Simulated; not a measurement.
# Collinear magnetic orders of FeCu2SnSe4, part 2 of 2

A self-consistent run ends on one state, which hangs on the start. Several orders of FeCu2SnSe4 are therefore started and their energies compared.

Plane-wave spin-polarised DFT; first run at PBEsol with U = 7.8 eV on Cu d and U = 5.85 eV on Fe d; each input names its own settings.

So far. Step 2 (Start 1: ferro +++): The run ends ferromagnetic, with moments up to 3.46 μB; some typed moments fell under 0.15 μB. Step 3 (Order 2, typed as ferri +−−): The run ends ferromagnetic, with moments up to 3.46 μB; some typed moments fell under 0.15 μB.

In doubt: couplings from runs with rigid moments are approximate, which bears on exchange couplings and what follows from them.

### 4. Start 3: antiferro q=(0,0,1/2) +−+−−+

Level of this step: PBEsol with U = 5.85 eV on Fe d and U = 7.8 eV on Cu d; plane-wave spin-polarised DFT, collinear, default PAW files, self-consistent single point.

Wavevectors q are in fractions of the reciprocal vectors of the first cell as typed.

To compare like with like, the orbital state of the lowest run so far is carried over.

The cell is doubled to 16 atoms to hold this order.

input.yaml

```yaml
crystal:
  lattice:
    - [-2.883933, 2.883933, 5.664633]
    - [2.883933, -2.883933, 5.664633]
    - [5.767866, 5.767866, -11.329266]
  atoms:
    - { symbol: Fe, position: [0.0, 0.0, 0.0], spin: 4.0 }
    - { symbol: Fe, position: [0.0, 0.0, 0.5], spin: -4.0 }
    - { symbol: Cu, position: [0.75, 0.25, 0.25], spin: 1.0 }
    - { symbol: Cu, position: [0.75, 0.25, 0.75], spin: -1.0 }
    - { symbol: Cu, position: [0.25, 0.75, 0.25], spin: -1.0 }
    - { symbol: Cu, position: [0.25, 0.75, 0.75], spin: 1.0 }
    - { symbol: Sn, position: [0.5, 0.5, 0.0] }
    - { symbol: Sn, position: [0.5, 0.5, 0.5] }
    - { symbol: Se, position: [0.364008, 0.903582, 0.0] }
    - { symbol: Se, position: [0.364008, 0.903582, 0.5] }
    - { symbol: Se, position: [0.635992, 0.635992, 0.269787] }
    - { symbol: Se, position: [0.635992, 0.635992, 0.769787] }
    - { symbol: Se, position: [0.096418, 0.096418, 0.230213] }
    - { symbol: Se, position: [0.096418, 0.096418, 0.730213] }
    - { symbol: Se, position: [0.903582, 0.364008, 0.0] }
    - { symbol: Se, position: [0.903582, 0.364008, 0.5] }
magnetization:
  spin_polarized: true
kpoints:
  mp_grid: { grid: [8, 8, 4] }
hamiltonian:
  xc: pbesol
  hubbard:
    occupation_matrices:
      a0_more:
        matrix:
          - [0.9888, 0.0, 0.0, 0.0, 0.0]
          - [0.0, 0.992, 0.0, 0.0, 0.0]
          - [0.0, 0.0, 0.992, 0.0, 0.0]
          - [0.0, 0.0, 0.0, 0.998, 0.0]
          - [0.0, 0.0, 0.0, 0.0, 0.9954]
      a0_less:
        matrix:
          - [0.9656, 0.0, 0.0, 0.0, 0.0]
          - [0.0, 0.1119, 0.0, 0.0, 0.0]
          - [0.0, 0.0, 0.1119, 0.0, 0.0]
          - [0.0, 0.0, 0.0, 0.0485, 0.0]
          - [0.0, 0.0, 0.0, 0.0, 0.1364]
      a1_more:
        matrix:
          - [0.9945, 0.0, 0.0, 0.0, 0.0]
          - [0.0, 0.991, 0.0, 0.0, 0.0]
          - [0.0, 0.0, 0.991, 0.0, 0.0]
          - [0.0, 0.0, 0.0, 0.9905, 0.0034]
          - [0.0, 0.0, 0.0, 0.0034, 0.9893]
      a1_less:
        matrix:
          - [0.994, 0.0, 0.0, 0.0, 0.0]
          - [0.0, 0.99, 0.0, 0.0, 0.0]
          - [0.0, 0.0, 0.99, 0.0, 0.0]
          - [0.0, 0.0, 0.0, 0.9905, 0.0033]
          - [0.0, 0.0, 0.0, 0.0033, 0.9869]
      a2_more:
        matrix:
          - [0.9945, 0.0, 0.0, 0.0, 0.0]
          - [0.0, 0.991, 0.0, 0.0, 0.0]
          - [0.0, 0.0, 0.991, 0.0, 0.0]
          - [0.0, 0.0, 0.0, 0.9905, -0.0034]
          - [0.0, 0.0, 0.0, -0.0034, 0.9893]
      a2_less:
        matrix:
          - [0.994, 0.0, 0.0, 0.0, 0.0]
          - [0.0, 0.99, 0.0, 0.0, 0.0]
          - [0.0, 0.0, 0.99, 0.0, 0.0]
          - [0.0, 0.0, 0.0, 0.9905, -0.0033]
          - [0.0, 0.0, 0.0, -0.0033, 0.9869]
    sites:
      - { site: 0, l: d, u_eff: 5.85, starting_ns: [{ spin: up, occupation_matrix: a0_more }, { spin: down, occupation_matrix: a0_less }] }
      - { site: 1, l: d, u_eff: 5.85, starting_ns: [{ spin: up, occupation_matrix: a0_less }, { spin: down, occupation_matrix: a0_more }] }
      - { site: 2, l: d, u_eff: 7.8, starting_ns: [{ spin: up, occupation_matrix: a1_more }, { spin: down, occupation_matrix: a1_less }] }
      - { site: 3, l: d, u_eff: 7.8, starting_ns: [{ spin: up, occupation_matrix: a1_less }, { spin: down, occupation_matrix: a1_more }] }
      - { site: 4, l: d, u_eff: 7.8, starting_ns: [{ spin: up, occupation_matrix: a2_less }, { spin: down, occupation_matrix: a2_more }] }
      - { site: 5, l: d, u_eff: 7.8, starting_ns: [{ spin: up, occupation_matrix: a2_more }, { spin: down, occupation_matrix: a2_less }] }
    projectors: ortho-atomic
scf:
  occupations: { method: fermi_dirac, width: 0.02 }
  lower_state_search: "off"
checkpoint:
  write: ground.run
  compress: false
  write_wavefunctions: false
  write_every: 100000
```

On the command line:

```sh
$ dft run input.yaml --threads 4 --pin off --max-ram 8192MiB --backend cpu --events-out ev --progress --plain --runs-dir out
```

Numbers of over 12 decimals in the logs are rounded to 6 here.

Output:

```text
Engine: dft, x86_64-unknown-linux-gnu
Pseudopotentials: kind: paw
Pseudopotential: Fe, paw, valence charge 16, recommended cutoff 420 eV (normal), Fe.paw
Pseudopotential: Cu, paw, valence charge 19, recommended cutoff 420 eV (normal), Cu.paw
Pseudopotential: Sn, paw, valence charge 14, recommended cutoff 420 eV (normal), Sn.paw
Pseudopotential: Se, paw, valence charge 16, recommended cutoff 420 eV (normal), Se.paw
Functional definition: PBEsol
  exchange = pbesol_x
  correlation = pbesol_c
Crystal: 16 atoms, lattice volume = 376.905 Å³
[...]
SCF iter  12: F=—  HF=-90542.812100 eV  |F-HF|=—  |Δ(HF+E_count)|=   7.09e-5  Δρ=1.48e-5 (↑1.48e-5 ↓1.48e-5)  dr2=4.70e-6  dr2_m=4.27e-8  M=0.000 μB ∫|m|=7.932 μB  β_m=0.93  ethr=2.74e-8  ⟨swp⟩=2.0  Hψ=16534  notcnv=0  defer=2386
SCF iter  13: F=—  HF=-90542.812104 eV  |F-HF|=—  |Δ(HF+E_count)|=   4.38e-6  Δρ=9.44e-6 (↑9.44e-6 ↓9.44e-6)  dr2=1.10e-6  dr2_m=2.09e-8  M=0.000 μB ∫|m|=7.932 μB  β_m=0.88  ethr=1.78e-9  ⟨swp⟩=2.0  Hψ=21179  notcnv=0  defer=2386
SCF iter  14: F=—  HF=-90542.812105 eV  |F-HF|=—  |Δ(HF+E_count)|=   1.50e-7  Δρ=3.40e-6 (↑3.40e-6 ↓3.40e-6)  dr2=6.11e-8  dr2_m=1.69e-8  M=0.000 μB ∫|m|=7.932 μB  β_m=0.84  ethr=3.79e-11  ⟨swp⟩=2.0  Hψ=41064  notcnv=0
```

Elapsed: 5 min, on 4 threads of Intel Xeon Platinum 8259CL at 2.50GHz (Skylake/Cascade Lake), shared host; peak memory 6.5 GiB.

Residual by cycle:

cycle, log10 residual and a bar from the least value:
```
        1        2.0 ##############################
        2        0.8 ##########################
        3        0.4 #########################
        5       -1.0 ####################
        6       -1.0 ####################
        7       -1.9 #################
        8       -0.9 #####################
        9       -2.7 ###############
       10       -3.5 ############
       12       -5.3 ######
       13       -6.0 ####
       14       -7.2
```

The run was cut off at its time limit.

After 14 cycles the residual stands at 6.1e-8.

### 5. Run 4 (antiferro q=(0,1/2,0) +−+−−+)

To compare like with like, the orbital state of the lowest run so far is carried over.

The cell is doubled to 16 atoms to hold this order.

input.yaml, the sections that differ from step 4:

```yaml
crystal:
  lattice:
    - [-2.883933, 2.883933, 5.664633]
    - [5.767866, -5.767866, 11.329266]
    - [2.883933, 2.883933, -5.664633]
  atoms:
    - { symbol: Fe, position: [0.0, 0.0, 0.0], spin: 4.0 }
    - { symbol: Fe, position: [0.0, 0.5, 0.0], spin: -4.0 }
    - { symbol: Cu, position: [0.75, 0.125, 0.5], spin: 1.0 }
    - { symbol: Cu, position: [0.75, 0.625, 0.5], spin: -1.0 }
    - { symbol: Cu, position: [0.25, 0.375, 0.5], spin: -1.0 }
    - { symbol: Cu, position: [0.25, 0.875, 0.5], spin: 1.0 }
    - { symbol: Sn, position: [0.5, 0.25, 0.0] }
    - { symbol: Sn, position: [0.5, 0.75, 0.0] }
    - { symbol: Se, position: [0.364008, 0.451791, 0.0] }
    - { symbol: Se, position: [0.364008, 0.951791, 0.0] }
    - { symbol: Se, position: [0.635992, 0.317996, 0.539574] }
    - { symbol: Se, position: [0.635992, 0.817996, 0.539574] }
    - { symbol: Se, position: [0.096418, 0.048209, 0.460426] }
    - { symbol: Se, position: [0.096418, 0.548209, 0.460426] }
    - { symbol: Se, position: [0.903582, 0.182004, 0.0] }
    - { symbol: Se, position: [0.903582, 0.682004, 0.0] }
kpoints:
  mp_grid: { grid: [8, 4, 8] }
# magnetization, hamiltonian, scf, checkpoint: as in step 4
```

Output:

```text
Engine: dft, x86_64-unknown-linux-gnu
Pseudopotentials: kind: paw
Pseudopotential: Fe, paw, valence charge 16, recommended cutoff 420 eV (normal), Fe.paw
Pseudopotential: Cu, paw, valence charge 19, recommended cutoff 420 eV (normal), Cu.paw
Pseudopotential: Sn, paw, valence charge 14, recommended cutoff 420 eV (normal), Sn.paw
Pseudopotential: Se, paw, valence charge 16, recommended cutoff 420 eV (normal), Se.paw
Functional definition: PBEsol
  exchange = pbesol_x
  correlation = pbesol_c
Crystal: 16 atoms, lattice volume = 376.905 Å³
[...]
SCF iter  14: F=—  HF=-90542.816939 eV  |F-HF|=—  |Δ(HF+E_count)|=   2.99e-6  Δρ=5.95e-6 (↑5.95e-6 ↓5.95e-6)  dr2=4.54e-7  dr2_m=3.09e-8  M=0.000 μB ∫|m|=7.892 μB  β_m=0.70  ethr=1.36e-9  ⟨swp⟩=2.0  Hψ=15338  notcnv=0  defer=2135
SCF iter  15: F=—  HF=-90542.816940 eV  |F-HF|=—  |Δ(HF+E_count)|=   4.53e-7  Δρ=4.49e-6 (↑4.49e-6 ↓4.49e-6)  dr2=6.67e-8  dr2_m=2.89e-8  M=0.000 μB ∫|m|=7.892 μB  β_m=0.85  ethr=3.79e-11  ⟨swp⟩=2.0  Hψ=36917  notcnv=0
SCF iter  16: F=—  HF=-90542.816940 eV  |F-HF|=—  |Δ(HF+E_count)|=   3.75e-7  Δρ=3.91e-6 (↑3.91e-6 ↓3.91e-6)  dr2=3.67e-8  dr2_m=2.56e-8  M=0.000 μB ∫|m|=7.892 μB  β_m=0.92  ethr=2.53e-11  ⟨swp⟩=3.0  Hψ=30950  notcnv=0
```

It took 5 min on 4 threads; peak memory 6.5 GiB.

Residual by cycle:

cycle, log10 residual and a bar from the least value:
```
        1        2.0 ##############################
        2        1.1 ###########################
        4        0.4 #########################
        5       -1.0 #####################
        6       -0.9 #####################
        8       -2.7 ###############
        9       -3.2 ##############
       11       -4.3 ##########
       12       -4.6 #########
       13       -5.4 ######
       15       -7.2 #
       16       -7.4
```

The run was cut off at its time limit.

After 16 cycles the residual stands at 3.7e-8.

### 6. Run 5 (ferro +++)

A self-consistent run from these starting moments shows which magnetic state they lead to.

An open shell under U can end in several orbital states, so this order is run again from the occupation matrices of the lowest run so far.

input.yaml

```yaml
crystal:
  lattice:
    - [-2.883933, 2.883933, 5.664633]
    - [2.883933, -2.883933, 5.664633]
    - [2.883933, 2.883933, -5.664633]
  atoms:
    - { symbol: Fe, position: [0.0, 0.0, 0.0], spin: 4.0 }
    - { symbol: Cu, position: [0.75, 0.25, 0.5], spin: 1.0 }
    - { symbol: Cu, position: [0.25, 0.75, 0.5], spin: 1.0 }
    - { symbol: Sn, position: [0.5, 0.5, 0.0] }
    - { symbol: Se, position: [0.364008, 0.903582, 0.0] }
    - { symbol: Se, position: [0.635992, 0.635992, 0.539574] }
    - { symbol: Se, position: [0.096418, 0.096418, 0.460426] }
    - { symbol: Se, position: [0.903582, 0.364008, 0.0] }
magnetization:
  spin_polarized: true
kpoints:
  mp_grid: { grid: [8, 8, 8] }
hamiltonian:
  xc: pbesol
  hubbard:
    occupation_matrices:
      a0_more:
        matrix:
          - [0.9888, 0.0, 0.0, 0.0, 0.0]
          - [0.0, 0.992, 0.0, 0.0, 0.0]
          - [0.0, 0.0, 0.992, 0.0, 0.0]
          - [0.0, 0.0, 0.0, 0.998, 0.0]
          - [0.0, 0.0, 0.0, 0.0, 0.9954]
      a0_less:
        matrix:
          - [0.9656, 0.0, 0.0, 0.0, 0.0]
          - [0.0, 0.1119, 0.0, 0.0, 0.0]
          - [0.0, 0.0, 0.1119, 0.0, 0.0]
          - [0.0, 0.0, 0.0, 0.0485, 0.0]
          - [0.0, 0.0, 0.0, 0.0, 0.1364]
      a1_more:
        matrix:
          - [0.9945, 0.0, 0.0, 0.0, 0.0]
          - [0.0, 0.991, 0.0, 0.0, 0.0]
          - [0.0, 0.0, 0.991, 0.0, 0.0]
          - [0.0, 0.0, 0.0, 0.9905, 0.0034]
          - [0.0, 0.0, 0.0, 0.0034, 0.9893]
      a1_less:
        matrix:
          - [0.994, 0.0, 0.0, 0.0, 0.0]
          - [0.0, 0.99, 0.0, 0.0, 0.0]
          - [0.0, 0.0, 0.99, 0.0, 0.0]
          - [0.0, 0.0, 0.0, 0.9905, 0.0033]
          - [0.0, 0.0, 0.0, 0.0033, 0.9869]
      a2_more:
        matrix:
          - [0.9945, 0.0, 0.0, 0.0, 0.0]
          - [0.0, 0.991, 0.0, 0.0, 0.0]
          - [0.0, 0.0, 0.991, 0.0, 0.0]
          - [0.0, 0.0, 0.0, 0.9905, -0.0034]
          - [0.0, 0.0, 0.0, -0.0034, 0.9893]
      a2_less:
        matrix:
          - [0.994, 0.0, 0.0, 0.0, 0.0]
          - [0.0, 0.99, 0.0, 0.0, 0.0]
          - [0.0, 0.0, 0.99, 0.0, 0.0]
          - [0.0, 0.0, 0.0, 0.9905, -0.0033]
          - [0.0, 0.0, 0.0, -0.0033, 0.9869]
    sites:
      - { site: 0, l: d, u_eff: 5.85, starting_ns: [{ spin: up, occupation_matrix: a0_more }, { spin: down, occupation_matrix: a0_less }] }
      - { site: 1, l: d, u_eff: 7.8, starting_ns: [{ spin: up, occupation_matrix: a1_more }, { spin: down, occupation_matrix: a1_less }] }
      - { site: 2, l: d, u_eff: 7.8, starting_ns: [{ spin: up, occupation_matrix: a2_more }, { spin: down, occupation_matrix: a2_less }] }
    projectors: ortho-atomic
scf:
  occupations: { method: fermi_dirac, width: 0.02 }
  lower_state_search: "off"
checkpoint:
  write: ground.run
  compress: false
  write_wavefunctions: false
  write_every: 100000
```

Output:

```text
[...]
Crystal: 8 atoms, lattice volume = 188.453 Å³
Basis set: ecut = 420 eV, 3715 PW (Γ)
Bands: 83, of which v1, the nominal top of the filled ones, is band 66 counted from 1 (65 counted from 0)
Symmetry: 8 space group operations
[...]
k-points: 59 of 512 (time reversal used)
[...]
Starting moments: Σ|m| = 6 μB on 3 of 8 sites
[...]
Free energy (F): -45271.400263 eV
[...]
Internal energy: -45271.400002 eV  (E = F + TS)
E sigma→0 (E₀):  -45271.400132 eV
Entropy (-TS):   -0.000260 eV (-0.033 meV/atom)
Fermi energy:    8.147342 eV
[...]
--- Specified on-site occupations, and those of the state reported ---
  electrons in the specified blocks: 26.1559 specified, 26.1563 found
[...]
Occupation matrices written to <dir>
[key lines of the parts left out:]
SCF converged after 14 iterations
Magnetization: 3.9953 μB (67.9976 up, 64.0024 down)
```

Run time: 85 s. Hardware: 4 threads; peak memory 1.8 GiB; 5.4 min of CPU time.

The run ends ferromagnetic, with moments up to 3.46 μB; some typed moments fell under 0.15 μB.

It ends on the same state as the earlier run of this order.

### 7. Ranking

Lowest of the starts tried; no proof of the ground state; magnetic atoms are those with over 0.25 μB in the lowest state with moments; «order kept» is no where a typed moment turned over or fell under 0.15 μB. Ranking, by row:

| typed order | final state | order kept | energy over the lowest (meV an atom) | energy (meV a magnetic atom) | largest moment (μB) | net moment (μB a cell) | atoms |
| --- | --- | --- | --- | --- | --- | --- | --- |
| ferri +-- | ferromagnetic | no | 0 | 0 | 3.459 | 3.995 | 8 |
| ferro +++ | ferromagnetic | no | 0 | 0 | 3.459 | 3.995 | 8 |

### 8. Outcome

```yaml
lowest_of_the_finished_runs: ferromagnetic (typed ferri +−−)
largest_site_moment_in_that_state: 3.46 μB
net_moment_a_cell_in_that_state: 4 μB
```

**Reading.** Of the runs that finished, the ferromagnetic state from the start «ferri +−−» lies lowest, with moments up to 3.46 μB. A coupling run on the lowest state with moments reads a negative rotation (-9.2 meV a cell at q = (0.00, -0.50, 0.00) of its cell, a point of a coarse mesh), so another order, collinear or not, may lie lower; for orders in the ranking the self-consistent energies outweigh this reading. Not in the ranking, since the run did not finish: «antiferro q=(0,0,1/2) +−+−−+» and «antiferro q=(0,1/2,0) +−+−−+». When it was cut, «antiferro q=(0,0,1/2) +−+−−+» had a Harris–Foulkes energy 0.72 meV an atom below the lowest ranked state, so the ranking may miss the ground state. When it was cut, «antiferro q=(0,1/2,0) +−+−−+» had a Harris–Foulkes energy 1.0 meV an atom below the lowest ranked state, so the ranking may miss the ground state.

**Limits.** Only 1 distinct collinear end states were compared; further patterns, canted and longer-period orders are not in the ranking. The cell is a computed entry of a database, at its computed volume; whether it is the phase that this substance takes at low temperature was not checked, so the results belong to this structure alone. The program's own search for lower states was off in the run that this rests on.

[Logs and program files are shortened in this print: banners, set-up blocks, solver, clock and traceback lines can be left out without a mark of their own.]

[Logs are printed without paths, hosts, clocks, repeated set-up lines and the standing remarks that a program may print on its own settings, such as how far it seeks lower states.]

[Hosts, paths, dates, database ids (printed as entryN), source tags and the programs' standing remarks are cut or masked in the printed files.]

[Where a cell is said to come from a database of computed structures, the database is the Materials Project.]
